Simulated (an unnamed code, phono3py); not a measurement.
Entries from a set of simulations; values are calculated unless marked as measured.

**KI (Fm-3m): solver, mesh and scattering choices in phono3py**

It takes space group Fm-3m (No. 225, cubic). Conventional cell: a = 6.817 Å, b = 6.817 Å, c = 6.817 Å, α = 90.00°, β = 90.00°, γ = 90.00°. Nearest to K lie 6 I at 3.41 Å. Nearest to I lie 6 K at 3.41 Å. Farther neighbours and most contacts between anions are not listed.

* method: DFT LDA, scalar-relativistic, plane waves, PAW; phono3py on the unnamed code's force constants (and 1 further level or step)
* program: phono3py 4.10.0 and the unnamed code
* settings of one run: third order supercell 3×3×3, 6×6×6 supercell, pair cutoff 4.971 Å, dipole term on, q-mesh of the transport sums 15×15×15, isotopes natural, solver RTA, delta function tetrahedron
* cost: 20 runs, 5.4 min in all on 16 threads of Arm Neoverse V2, shared host (the runs of this entry)
* notes: The last step of the mesh series (23 to 29) moves κ at 300 K by +0.2 %, while the coarsest mesh gives 172 % of the densest value. A measured thermal conductivity near room temperature is 2.6 W/m/K (arXiv:1611.05714); the calculated 6.89 W/m/K differs by +165 %. The relaxed cell is 10 % smaller in volume than the database cell, which stiffens most phonons and usually raises κ; no run here tested that. Four-phonon, defect and boundary scattering, which are left out, would lower the calculated value; thermal expansion is left out too.
* κ at 300 K, RTA, natural isotopes, mesh 15×15×15: 6.17 W/m/K
* κ at 300 K, RTA, pure, mesh 15×15×15: 6.18 W/m/K
* κ at 300 K, LBTE, mesh 15×15×15: 6.89 W/m/K
* κ at 300 K, with coherences, mesh 15×15×15: 6.22 W/m/K
* κ at 300 K, no dipole term, mesh 15×15×15: 6.15 W/m/K

On these constants κ of KI at 300 K is 6.17 W/(m K) in the base run, by relaxation time; smearing and coherences move that between 3.88 and 6.45. The full solution gives 6.89 W/(m K) (phono3py, mesh 15×15×15). On the same constants and mesh the unnamed code's figure, which includes its coherence part, and phono3py's, which doesn't, differ by up to 1.8 %; with phono3py's own coherence part added, which is defined differently, the largest difference is 0.15 %.

[Hosts, paths, dates, database ids (printed as entryN), source tags and the programs' standing remarks are cut or masked in the printed files.]

[A step with changed settings may run another functional than the one named; its input shows which.]
